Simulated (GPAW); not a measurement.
# Optical response of C

Aim: the dielectric function of C, and the optical constants that follow from it. The cell comes from an older database entry, whose edges can differ from later determinations, mostly by under a per cent.

Calculated with GPAW 26.7.0; DFT, PBE, plane-wave PAW (GPAW data sets), scalar-relativistic, RPA, optical limit.

The database entry behind the starting cell differs from later determinations by our own check (an axis about 1.2 % long against later determinations), so it need not match the best structure at ambient conditions.

### Step 1. Starting point

The structure is hexagonal, space group P6_3mc (No. 186). The conventional cell has a = 2.470 Å, b = 2.470 Å, c = 6.790 Å, α = 90.00°, β = 90.00°, γ = 120.00°. Nearest to C lie 3 C at 1.43 Å. Nearest to C lie 3 C at 1.43 Å.

### Step 2. Ground state

First the ground state: is it a metal or has it a gap?

This step: DFT, PBE, plane-wave PAW (GPAW data sets), scalar-relativistic, ground state (GPAW 26.7.0).

The input, gs.py:

```python
from ase import Atoms
from ase.dft.bandgap import bandgap
from gpaw import GPAW, PW, FermiDirac

atoms = Atoms(['C', 'C', 'C', 'C'],
              cell=[[2.470000000000, 0.000000000000, 0.000000000000],
                    [-1.235000000000, 2.139082747300, 0.000000000000],
                    [0.000000000000, 0.000000000000, 6.790000000000]],
              scaled_positions=[[0.666666666700, 0.333333333300, 0.505000000000],
                                [0.333333333300, 0.666666666700, 0.005000000000],
                                [0.000000000000, 0.000000000000, 0.500000000000],
                                [0.000000000000, 0.000000000000, 0.000000000000]],
              pbc=[True, True, True])
atoms.calc = GPAW(mode=PW(500), xc='PBE', kpts={'size': (12, 12, 4), 'gamma': True},
                  occupations=FermiDirac(0.05), maxiter=150, txt='gs.txt')
print('energy (eV)', atoms.get_potential_energy())
print('Fermi level (eV)', atoms.calc.get_fermi_level())
print('valence electrons', atoms.calc.get_number_of_electrons())
print('gap (eV)', bandgap(atoms.calc, output=None)[0])
print('direct gap (eV)', bandgap(atoms.calc, direct=True, output=None)[0])
atoms.calc.write('gs.gpw')
```

Command:

```bash
$ OMP_NUM_THREADS=1 python gs.py
```

Numbers of over 12 decimals in the logs are rounded to 6 here.

What it wrote:

```text
__  _  _
 | _ |_)|_||  |
 |__||  | ||/\| - 26.7.0

Versions:
  Python: 3.12.14
  ASE:    3.29.0
  Numpy:  2.5.5
  Scipy:  1.18.1
  Libxc:  7.0.0

Input parameters:
  mode=PW(ecut=500.0),
  kpts=MonkhorstPack(size=(12, 12, 4), gamma=True),
  maxiter=150,
  occupations=Occupations(name='fermi-dirac', width=0.05, fixmagmom=False),
  xc=XC(name='PBE')

Diagonalizing LCAO Hamiltonian
Converting LCAO to pw mode

       C   C

       CC

Atoms  # Å, Bohr magnetons
|   | symbol |         x |        y |        z |    initial magnetic moments |
| 0 |      C |  1.235000 | 0.713028 | 3.428950 | ( 0.0000,  0.0000,  0.0000) |
| 1 |      C | -0.000000 | 1.426055 | 0.033950 | ( 0.0000,  0.0000,  0.0000) |
| 2 |      C |  0.000000 | 0.000000 | 3.395000 | ( 0.0000,  0.0000,  0.0000) |
| 3 |      C |  0.000000 | 0.000000 | 0.000000 | ( 0.0000,  0.0000,  0.0000) |

Unit cell  # Å
| periodic |         x |        y |        z |  lengths |     angles |
|      yes |  2.470000 | 0.000000 | 0.000000 | 2.470000 |  90.000000 |
|      yes | -1.235000 | 2.139083 | 0.000000 | 2.470000 |  90.000000 |
|      yes |  0.000000 | 0.000000 | 6.790000 | 6.790000 | 120.000000 |

Number of symmetries: 6
Symmetry operations  # r_c * U_cc + t_c -> r_c
|   | kind |            matrix            |
| 0 |  σ   |  1, 1, 0,  0,-1, 0,  0, 0, 1 |
| 1 |  E   |  1, 0, 0,  0, 1, 0,  0, 0, 1 |
| 2 |  C3  |  0, 1, 0, -1,-1, 0,  0, 0, 1 |
| 3 |  σ   |  0,-1, 0, -1, 0, 0,  0, 0, 1 |
| 4 |  σ   | -1, 0, 0,  1, 1, 0,  0, 0, 1 |
| 5 |  C3  | -1,-1, 0,  1, 0, 0,  0, 0, 1 |

BZ-sampling:
  Number of BZ points: 576
  Number of IBZ points: 69

  Monkhorst-Pack size: [12, 12, 4]
  Monkhorst-Pack shift: [0.041667, 0.041667, 0.125]

K-points  # in reciprocal-cell coordinates
|     |                                coordinates |     weight |
|   0 | ( -0.00000000,  -0.00000000,   0.00000000) | 0.00173611 |
|   1 | ( -0.00000000,  -0.00000000,   0.25000000) | 0.00347222 |
|   2 | ( -0.00000000,  -0.00000000,   0.50000000) | 0.00173611 |
|   3 | (  0.08333333,  -0.00000000,  -0.25000000) | 0.01041667 |
|   4 | (  0.08333333,  -0.00000000,   0.00000000) | 0.01041667 |
|   5 | (  0.08333333,  -0.00000000,   0.25000000) | 0.01041667 |
|   6 | (  0.08333333,  -0.00000000,   0.50000000) | 0.01041667 |
|   7 | (  0.16666667,  -0.08333333,   0.00000000) | 0.01041667 |
|   8 | (  0.16666667,  -0.08333333,   0.25000000) | 0.02083333 |
|   9 | (  0.16666667,  -0.08333333,   0.50000000) | 0.01041667 |
| ... |                                            |            |
|  68 | (  0.50000000,   0.50000000,   0.50000000) | 0.00520833 |

Plane wave coefficients: 936
Cutoff: 500.0 eV

Spin-components: 1 (collinear spins)
Bands:           14
Projectors:      20
Spin-degeneracy: 2
Datatype:        complex128

Parallelization:
  kpt:    1
  domain: 1
  band:   1

Density:
  Valence electrons: 16.0
  Components: 1
  Grid points: [14 14 36]
  Charge: 0.0  # |e|

Potential:
  Grid points: [14 14 36]

species:
  C:
    name:    Carbon
    id:
    Z:       6.0
    valence: 4
    core:    2
    charge:  0.0  # [|e|]
    compensation charges:
      type: gauss
      rc: 0.20  # [Å]
      lmax: 2
    cutoffs:
      filter: 1.14  # [Å]
      core: 1.14  # [Å]
    projectors
    | kind |    occ | energy [eV] | rcut [Å] |
    |   2s |  2.000 |     -13.751 |    0.635 |
    |   2p |  2.000 |      -5.284 |    0.635 |
    |    s |        |      13.461 |    0.635 |
    |    p |        |      21.927 |    0.635 |
    |    d |        |       0.000 |    0.635 |

    Using partial waves for C as LCAO basis

Reference energy: -4110.512462  # eV

eigensolver:
  PPCG
  Converge bands: occupied
  niter=2

density mixing:
  MSR1-Mixer
  Pratt-step length: 0.05
  Maximum mixing coefficient: 0.75
  Old densities: 10
  SVD Regularization: 0.005
  Good broyden scale: 1.0
  Trust region scale: 1.0
  Backstep threshold: 4.0
  History deletion threshold: 6.0
  Fourier metric: weight=20.0, sigma=0.015

occupation numbers:
  Fermi-Dirac:
    width: 0.0500  # eV

poisson solver:
  ecut: 4000.0  # eV

xc functional:
  name: PBE with 2 nearest neighbor stencil

convergence criteria:
- Maximum [total energy] change in last 3 cyles: 0.0005 eV / valence electron
- Maximum integral of absolute [dens]ity change: 0.0001 electrons / valence electron
- Maximum integral of absolute [eigenst]ate change: 4e-08 eV^2 / valence electron
maximum number of iterations: 150

SCF iterations
|iter     |      energy | eigst |  dens |
|iter:   1||  -38.671011 | +0.57 |       |
|iter:   2||  -38.421752 | -1.59 | -0.76 |
|iter:   3||  -36.771929 | -0.93 | -0.79 |
|iter:   4||  -36.786604 | -2.52 | -1.60 |
|iter:   5||  -36.791049 | -3.94 | -2.00 |
|iter:   6||  -36.791073c| -5.44 | -3.16 |
|iter:   7||  -36.791076c| -6.28 | -3.48 |
|iter:   8||  -36.791078c| -7.18 | -3.80 |
|iter:   9||  -36.791078c| -7.94c| -4.94c|

Converged in 9 steps
SCF loop duration: 10.352 s (1.150 s/step)
Energy contributions relative to reference atoms: (reference = -4110.512462)

Energy contributions:
  Kinetic:          33.817271
  Coulomb:         -34.975791
  Zero:              0.038496
  External:          0.000000
  Xc:              -35.669858
  Entropy:          -0.002393
  Spinorbit:         0.000000
  ----------------------------
  Free energy:     -36.792274
  Extrapolated:    -36.791078

dipole moment: (-4.885861, -8.462559, -26.129498)  # |e|*Ang

Fermi level: 6.009
Eigenvalues  # (at kpt = [-0.000, -0.000, 0.000])
| band index |      eig [eV] | occ [0-2] |
|          0 |       -13.579 |     2.000 |
|          1 |       -13.305 |     2.000 |
|          2 |        -2.412 |     2.000 |
|          3 |        -0.553 |     2.000 |
|          4 |         2.997 |     2.000 |
|          5 |         2.997 |     2.000 |
|          6 |         3.014 |     2.000 |
|          7 |         3.014 |     2.000 |
|          8 |        10.205 |     0.000 |
|          9 |        14.302 |     0.000 |
|         10 |        14.302 |     0.000 |
|         11 |        14.351 |     0.000 |
|         12 |        14.351 |     0.000 |
|         13 |        16.326 |     0.000 |

No gap
No difference between direct/indirect transitions

--- standard output ---
energy (eV) -36.791078
Fermi level (eV) 6.008745
valence electrons 16.0
gap (eV) 0.0
direct gap (eV) 0.0
```

It took 12 s on 1 thread of Arm Neoverse V2, shared host; peak memory 0.15 GiB.

This step gave:

- energy: -36.79 eV
- Fermi energy: 6.009 eV
- electrons: 16

There are states at the Fermi level within the smearing, so the occupations stay smeared and the carriers get a Drude term.

### Step 3. Bands for the response

The response needs many more empty bands than the density does.

This step: DFT, PBE, plane-wave PAW (GPAW data sets), scalar-relativistic, bands at fixed density (GPAW 26.7.0).

The input, nscf.py:

```python
from ase.dft.bandgap import bandgap
from gpaw import GPAW, FermiDirac

calc = GPAW('gs.gpw').fixed_density(kpts={'size': (18, 18, 6), 'gamma': True}, nbands=46, convergence={'bands': 40},
                                    occupations=FermiDirac(0.05), txt='nscf.txt')
print('gap (eV)', bandgap(calc, output=None)[0])
print('direct gap (eV)', bandgap(calc, direct=True, output=None)[0])
print('top band over the Fermi level (eV)', min(calc.get_eigenvalues(kpt=k)[39] for k in range(len(calc.get_ibz_k_points()))) - calc.get_fermi_level())
calc.write('full.gpw', mode='all')
```

Command:

```bash
$ OMP_NUM_THREADS=1 python nscf.py
```

What it wrote:

```text
Diagonalizing LCAO Hamiltonian
Converting LCAO to pw mode
convergence criteria:
- Maximum integral of absolute [eigenst]ate change: 4e-08 eV^2 / valence electron
maximum number of iterations: 150

SCF iterations
|iter     |      energy | eigst |  dens |
|iter:   1||             | +3.68 |       |
|iter:   2||             | +2.43 |       |
|iter:   3||             | +1.45 |       |
|iter:   4||             | +0.40 |       |
|iter:   5||             | -0.58 |       |
|iter:   6||             | -1.54 |       |
|iter:   7||             | -2.40 |       |
|iter:   8||             | -3.25 |       |
|iter:   9||             | -4.12 |       |
|iter:  10||             | -4.96 |       |
|iter:  11||             | -5.83 |       |
|iter:  12||             | -6.58 |       |
|iter:  13||             | -7.26 |       |
|iter:  14||             | -7.80c|       |
SCF steps: 14
  __  _  _
 | _ |_)|_||  |
 |__||  | ||/\| - 26.7.0

Versions:
  Python: 3.12.14
  ASE:    3.29.0
  Numpy:  2.5.5
  Scipy:  1.18.1
  Libxc:  7.0.0

Input parameters:
  mode=PW(ecut=500.0),
  convergence={'bands': 40},
  gpts=array([14, 14, 36]),
  kpts=MonkhorstPack(size=(18, 18, 6), gamma=True),
  maxiter=150,
  nbands=46,
  occupations=Occupations(name='fermi-dirac', width=0.05, fixmagmom=False),
  parallel={},
  xc=XC(name='PBE')

--- standard output ---
gap (eV) 0.0
direct gap (eV) 0.0
top band over the Fermi level (eV) 40.073301
```

It took 2.6 min on 1 thread; peak memory 0.31 GiB.

### Step 4. Dielectric function, RPA

Local fields let the induced charge screen the field inside the cell, which as a rule lowers ε, most along directions where the density is uneven.

This step: DFT, PBE, plane-wave PAW (GPAW data sets), scalar-relativistic, RPA, optical limit (GPAW 26.7.0).

The input, df.py:

```python
from gpaw.response.df import DielectricFunction

df = DielectricFunction('full.gpw', frequencies={'type': 'nonlinear', 'domega0': 0.03, 'omega2': 8},
                        ecut=60,
                        eta=0.2,
                        nbands=40,
                        rate=0.05,
                        txt='df.txt')
for direction in ['x', 'z']:
    df.get_dielectric_function(xc='RPA', direction=direction, filename=f'df_{direction}.csv')
```

Command:

```bash
$ OMP_NUM_THREADS=1 python df.py
```

What it wrote:

```text
Using integrator: PointIntegrator
NonLinearFrequencyDescriptor(from 0.000 to 67.159 eV, 501 points)
Nonperiodic BCs:  [False False False]
Using integrator: PointIntegrator
NonLinearFrequencyDescriptor(from 0.000 to 67.159 eV, 501 points)
Nonperiodic BCs:  [False False False]
Using integrator: PointIntegrator

Calculating chi0 body with:
    Ground state adapter containing:
    Number of spins: 1
    Number of kpoints: 1944
    Number of irreducible kpoints: 202
    Number of completely occupied states: 6
    Number of partially occupied states: 10

    Linear response parametrization:
    q_c: [0.0, 0.0, 0.0]
    Number of frequency points: 501
    Planewave cutoff: 60.0
    Number of bands: 40
    Number of planewaves: 39
    Broadening (eta): 0.2

Integrating chi0 body.

Symmetries of q_c:
    Direct symmetries (Uq -> q): 6
    Indirect symmetries (TUq -> q): 6
In total 12 allowed symmetries.

202 groups of equivalent kpoints. 89.609053% reduction.

Integral kind: spectral function

Calculating chi0 optical extensions with:
    Ground state adapter containing:
    Number of spins: 1
    Number of kpoints: 1944
    Number of irreducible kpoints: 202
    Number of completely occupied states: 6
    Number of partially occupied states: 10

    Linear response parametrization:
    Number of frequency points: 501
    Planewave cutoff: 60.0
    Number of bands: 40
    Number of planewaves: 39
    Broadening (eta): 0.2
Integrating chi0 head and wings.

Symmetries of q_c:
    Direct symmetries (Uq -> q): 6
    Indirect symmetries (TUq -> q): 6
In total 12 allowed symmetries.

202 groups of equivalent kpoints. 89.609053% reduction.

Integral kind: spectral function wings

Calculating drude chi0 with:
    Number of frequency points:501
    Plasma frequency decay rate: 0.05 eV

    Ground state adapter containing:
    Number of spins: 1
    Number of kpoints: 1944
    Number of irreducible kpoints: 202
    Number of completely occupied states: 6
    Number of partially occupied states: 10

Symmetries of q_c:
    Direct symmetries (Uq -> q): 6
    Indirect symmetries (TUq -> q): 6
In total 12 allowed symmetries.

202 groups of equivalent kpoints. 89.609053% reduction.

Integral kind: intraband
Plasma frequency:
[[0.61+0.j 0.  +0.j 0.  +0.j]
 [0.  +0.j 0.61+0.j 0.  -0.j]
 [0.  +0.j 0.  -0.j 0.69+0.j]]
```

The job ended after 19 s (1 thread; peak memory 0.21 GiB).

Read-outs, printed or worked out from the files:

- centre of weight of the strongest loss peak in the window: 27.66 eV

The Im ε has structure finer than the step of the table below, so its rows give means over 1 eV, whole bins alone (the curve runs from 0.305 to 36 eV). Peaks (eV: height): E ∥ x 1.2: 15.6, 2.4: 9.51, 3.8: 12.0, 13.7: 8.53; E ∥ z 3.7: 0.724, 11.3: 4.38, 12.6: 4.27, 14.3: 2.35, 16.1: 3.50, 32.5: 0.866.

Sum at mesh points, not converged in k. Table of Im ε by photon energy; means over each step:

| photon energy (eV) | E ∥ x | E ∥ z |
| --- | --- | --- |
| 1 | 18.2 | 0.224 |
| 2 | 8.64 | 0.476 |
| 3 | 8.53 | 0.494 |
| 4 | 10.8 | 0.616 |
| 5 | 4.30 | 0.285 |
| 6 | 1.80 | 0.135 |
| 7 | 0.862 | 0.0979 |
| 8 | 0.511 | 0.0957 |
| 9 | 0.346 | 0.145 |
| 10 | 0.375 | 0.400 |
| 11 | 1.08 | 2.76 |
| 12 | 3.48 | 3.79 |
| 13 | 5.77 | 3.18 |
| 14 | 7.61 | 1.90 |
| 15 | 4.12 | 1.44 |
| 16 | 3.82 | 2.79 |
| 17 | 2.13 | 1.18 |
| 18 | 2.40 | 0.533 |
| 19 | 1.14 | 0.347 |
| 20 | 1.20 | 0.418 |
| 21 | 1.09 | 0.534 |
| 22 | 0.593 | 0.540 |
| 23 | 0.813 | 0.483 |
| 24 | 0.576 | 0.463 |
| 25 | 0.581 | 0.543 |
| 26 | 0.476 | 0.575 |
| 27 | 0.402 | 0.735 |
| 28 | 0.307 | 0.700 |
| 29 | 0.273 | 0.641 |
| 30 | 0.219 | 0.614 |
| 31 | 0.207 | 0.703 |
| 32 | 0.204 | 0.798 |
| 33 | 0.202 | 0.803 |
| 34 | 0.200 | 0.619 |
| 35 | 0.178 | 0.591 |

Values under 1 per cm are given as 1; sum at mesh points, not converged in k. The absorption coefficient by photon energy:

| photon energy (eV) | E ∥ x (1/cm) | E ∥ z (1/cm) |
| --- | --- | --- |
| 2 | 2.8e5 | 26494 |
| 4 | 9.3e5 | 86648 |
| 6 | 7.6e5 | 26375 |
| 8 | 1.7e5 | 22788 |
| 10 | 1.1e5 | 87302 |
| 12 | 9.6e5 | 1.3e6 |
| 14 | 2.9e6 | 9.7e5 |
| 16 | 3.1e6 | 1.8e6 |
| 18 | 2.8e6 | 8.9e5 |
| 20 | 1.7e6 | 4.6e5 |
| 22 | 1.5e6 | 5.8e5 |
| 24 | 1.5e6 | 5.4e5 |
| 26 | 1.4e6 | 6.7e5 |
| 28 | 9.6e5 | 9.8e5 |
| 30 | 5.9e5 | 8.9e5 |
| 32 | 5.3e5 | 1.2e6 |
| 34 | 5.2e5 | 1.2e6 |
| 36 | 3.9e5 | 1.1e6 |

The reflectivity at normal incidence has structure finer than the step of the table below, so its rows give means over 1 eV, whole bins alone (the curve runs from 0.305 to 36 eV). Peaks (eV: height): E ∥ x 4.4: 52.8, 14.3: 44.1, 16.2: 49.7, 18.5: 53.3, 21.5: 46.8, 23.7: 31.6; E ∥ z 11.3: 21.8, 13.0: 24.6, 14.5: 16.3, 16.6: 35.3.

Sum at mesh points, not converged in k. The reflectivity at normal incidence by photon energy; means over each step:

| photon energy (eV) | E ∥ x (%) | E ∥ z (%) |
| --- | --- | --- |
| 1 | 50.0 | 4.14 |
| 2 | 34.1 | 5.49 |
| 3 | 33.4 | 5.68 |
| 4 | 44.9 | 4.53 |
| 5 | 49.5 | 3.62 |
| 6 | 34.4 | 4.20 |
| 7 | 10.2 | 5.05 |
| 8 | 1.90 | 6.15 |
| 9 | 4.13 | 7.84 |
| 10 | 8.24 | 11.3 |
| 11 | 14.7 | 18.6 |
| 12 | 20.6 | 19.5 |
| 13 | 26.3 | 22.4 |
| 14 | 39.0 | 12.0 |
| 15 | 33.4 | 9.54 |
| 16 | 42.8 | 20.2 |
| 17 | 33.8 | 30.6 |
| 18 | 38.3 | 14.7 |
| 19 | 43.1 | 3.21 |
| 20 | 27.6 | 1.41 |
| 21 | 39.5 | 1.73 |
| 22 | 33.0 | 1.89 |
| 23 | 23.0 | 1.50 |
| 24 | 28.3 | 1.21 |
| 25 | 20.4 | 1.60 |
| 26 | 23.1 | 1.76 |
| 27 | 20.3 | 2.74 |
| 28 | 17.6 | 2.72 |
| 29 | 13.1 | 2.39 |
| 30 | 10.3 | 2.08 |
| 31 | 7.06 | 2.61 |
| 32 | 5.90 | 3.47 |
| 33 | 4.69 | 4.53 |
| 34 | 4.34 | 3.64 |
| 35 | 3.99 | 2.97 |

The loss function −Im 1/ε at q → 0 has structure finer than the step of the table below, so its rows give means over 1 eV, whole bins alone (the curve runs from 0.305 to 36 eV). Peaks (eV: height): E ∥ x 6.7: 0.999, 19.9: 0.904, 22.2: 1.65, 28.2: 2.96; E ∥ z 0.4: 1.38, 14.9: 0.634, 18.3: 1.97, 33.6: 0.775.

Sum at mesh points, not converged in k. The loss function −Im 1/ε at q → 0 by energy loss; means over each step:

| energy loss (eV) | E ∥ x | E ∥ z |
| --- | --- | --- |
| 1 | 0.0581 | 0.0582 |
| 2 | 0.0917 | 0.0734 |
| 3 | 0.0918 | 0.0735 |
| 4 | 0.0859 | 0.119 |
| 5 | 0.167 | 0.0631 |
| 6 | 0.472 | 0.0259 |
| 7 | 0.880 | 0.0158 |
| 8 | 0.263 | 0.0126 |
| 9 | 0.0727 | 0.0144 |
| 10 | 0.0359 | 0.0228 |
| 11 | 0.0404 | 0.0837 |
| 12 | 0.0873 | 0.198 |
| 13 | 0.102 | 0.333 |
| 14 | 0.125 | 0.432 |
| 15 | 0.232 | 0.486 |
| 16 | 0.204 | 0.286 |
| 17 | 0.387 | 0.807 |
| 18 | 0.311 | 1.70 |
| 19 | 0.492 | 0.822 |
| 20 | 0.743 | 0.481 |
| 21 | 0.586 | 0.454 |
| 22 | 1.28 | 0.493 |
| 23 | 1.17 | 0.446 |
| 24 | 1.57 | 0.349 |
| 25 | 1.72 | 0.376 |
| 26 | 2.10 | 0.345 |
| 27 | 2.49 | 0.423 |
| 28 | 2.88 | 0.499 |
| 29 | 2.46 | 0.498 |
| 30 | 1.94 | 0.444 |
| 31 | 1.32 | 0.460 |
| 32 | 1.11 | 0.528 |
| 33 | 0.908 | 0.683 |
| 34 | 0.850 | 0.743 |
| 35 | 0.742 | 0.668 |

The Im ε, E ∥ x has structure finer than the step of the table below, so its rows give means over 1 eV, whole bins alone (the curve runs from 0.305 to 36 eV). Peaks (eV: height): without local fields 1.2: 15.6, 3.8: 12.2, 13.7: 8.51; with local fields 1.2: 15.6, 2.4: 9.51, 3.8: 12.0, 13.7: 8.53.

Sum at mesh points, not converged in k. The Im ε, E ∥ x by photon energy; means over each step:

| photon energy (eV) | without local fields | with local fields |
| --- | --- | --- |
| 1 | 18.2 | 18.2 |
| 2 | 8.69 | 8.64 |
| 3 | 8.63 | 8.53 |
| 4 | 11.0 | 10.8 |
| 5 | 4.35 | 4.30 |
| 6 | 1.83 | 1.80 |
| 7 | 0.884 | 0.862 |
| 8 | 0.532 | 0.511 |
| 9 | 0.368 | 0.346 |
| 10 | 0.416 | 0.375 |
| 11 | 1.33 | 1.08 |
| 12 | 4.00 | 3.48 |
| 13 | 6.02 | 5.77 |
| 14 | 7.54 | 7.61 |
| 15 | 3.96 | 4.12 |
| 16 | 3.72 | 3.82 |
| 17 | 2.08 | 2.13 |
| 18 | 2.35 | 2.40 |
| 19 | 1.13 | 1.14 |
| 20 | 1.17 | 1.20 |
| 21 | 1.07 | 1.09 |
| 22 | 0.580 | 0.593 |
| 23 | 0.795 | 0.813 |
| 24 | 0.560 | 0.576 |
| 25 | 0.569 | 0.581 |
| 26 | 0.453 | 0.476 |
| 27 | 0.380 | 0.402 |
| 28 | 0.288 | 0.307 |
| 29 | 0.266 | 0.273 |
| 30 | 0.216 | 0.219 |
| 31 | 0.205 | 0.207 |
| 32 | 0.202 | 0.204 |
| 33 | 0.200 | 0.202 |
| 34 | 0.202 | 0.200 |
| 35 | 0.178 | 0.178 |

From ε follow the optical constants at some laser and lamp lines:

| wavelength (nm) | n x | k x | R (%) x | 1/α x | n z | k z | R (%) z | 1/α z |
| --- | --- | --- | --- | --- | --- | --- | --- | --- |
| 1550 | 2.57 | 3.204 | 55.3 | 39 nm | 1.44 | 0.050 | 3.3 | 2.5 µm |
| 800 | 2.49 | 2.152 | 40.8 | 30 nm | 1.65 | 0.138 | 6.3 | 461 nm |
| 633 | 2.52 | 1.419 | 30.0 | 35 nm | 1.55 | 0.141 | 4.9 | 356 nm |
| 405 | 2.54 | 1.612 | 32.9 | 20 nm | 1.63 | 0.157 | 6.0 | 206 nm |
| 365 | 2.85 | 1.582 | 34.2 | 18 nm | 1.60 | 0.217 | 6.0 | 134 nm |
| 248 | 1.07 | 2.040 | 49.4 | 9.7 nm | 1.46 | 0.095 | 3.6 | 207 nm |
| 193 | 0.66 | 0.909 | 26.2 | 17 nm | 1.54 | 0.036 | 4.6 | 424 nm |

A polished face would reflect 19 % of daylight and look grey (CIE x = 0.303, y = 0.329 under D65).

### Step 5. Results

```
centre of weight of the strongest loss peak in the window, first axis : 27.7 eV
```

What this shows: At this level (PBE, RPA) C is a metal. The mesh is too coarse to trust the carriers' weight, the reflectivity or the colour to better than tens of per cent. A polished face would reflect 19 % of daylight and look grey (CIE x = 0.303, y = 0.329 under D65). The carriers' damping of 0.05 eV is typed, not computed; it shapes the response at the lowest energies. GPAW's carrier term has the form −ωp²/(ω + i·rate)², which damps like twice the rate and fails at low energy, so the curves leave the lowest energies out. The sum runs over mesh points 0.16 Å⁻¹ apart with no interpolation, so peaks are partly noise of the mesh, and the Drude plasma energy, a sum over the Fermi surface, isn't converged.

[Machine, clock and banner lines and Python warnings are left out of the logs.]

[Logs are printed without paths, hosts, clocks, repeated set-up lines and the standing remarks that a program may print on its own settings, such as how far it seeks lower states.]

[Hosts, paths, dates, database ids (printed as entryN), source tags and the programs' standing remarks are cut or masked in the printed files.]
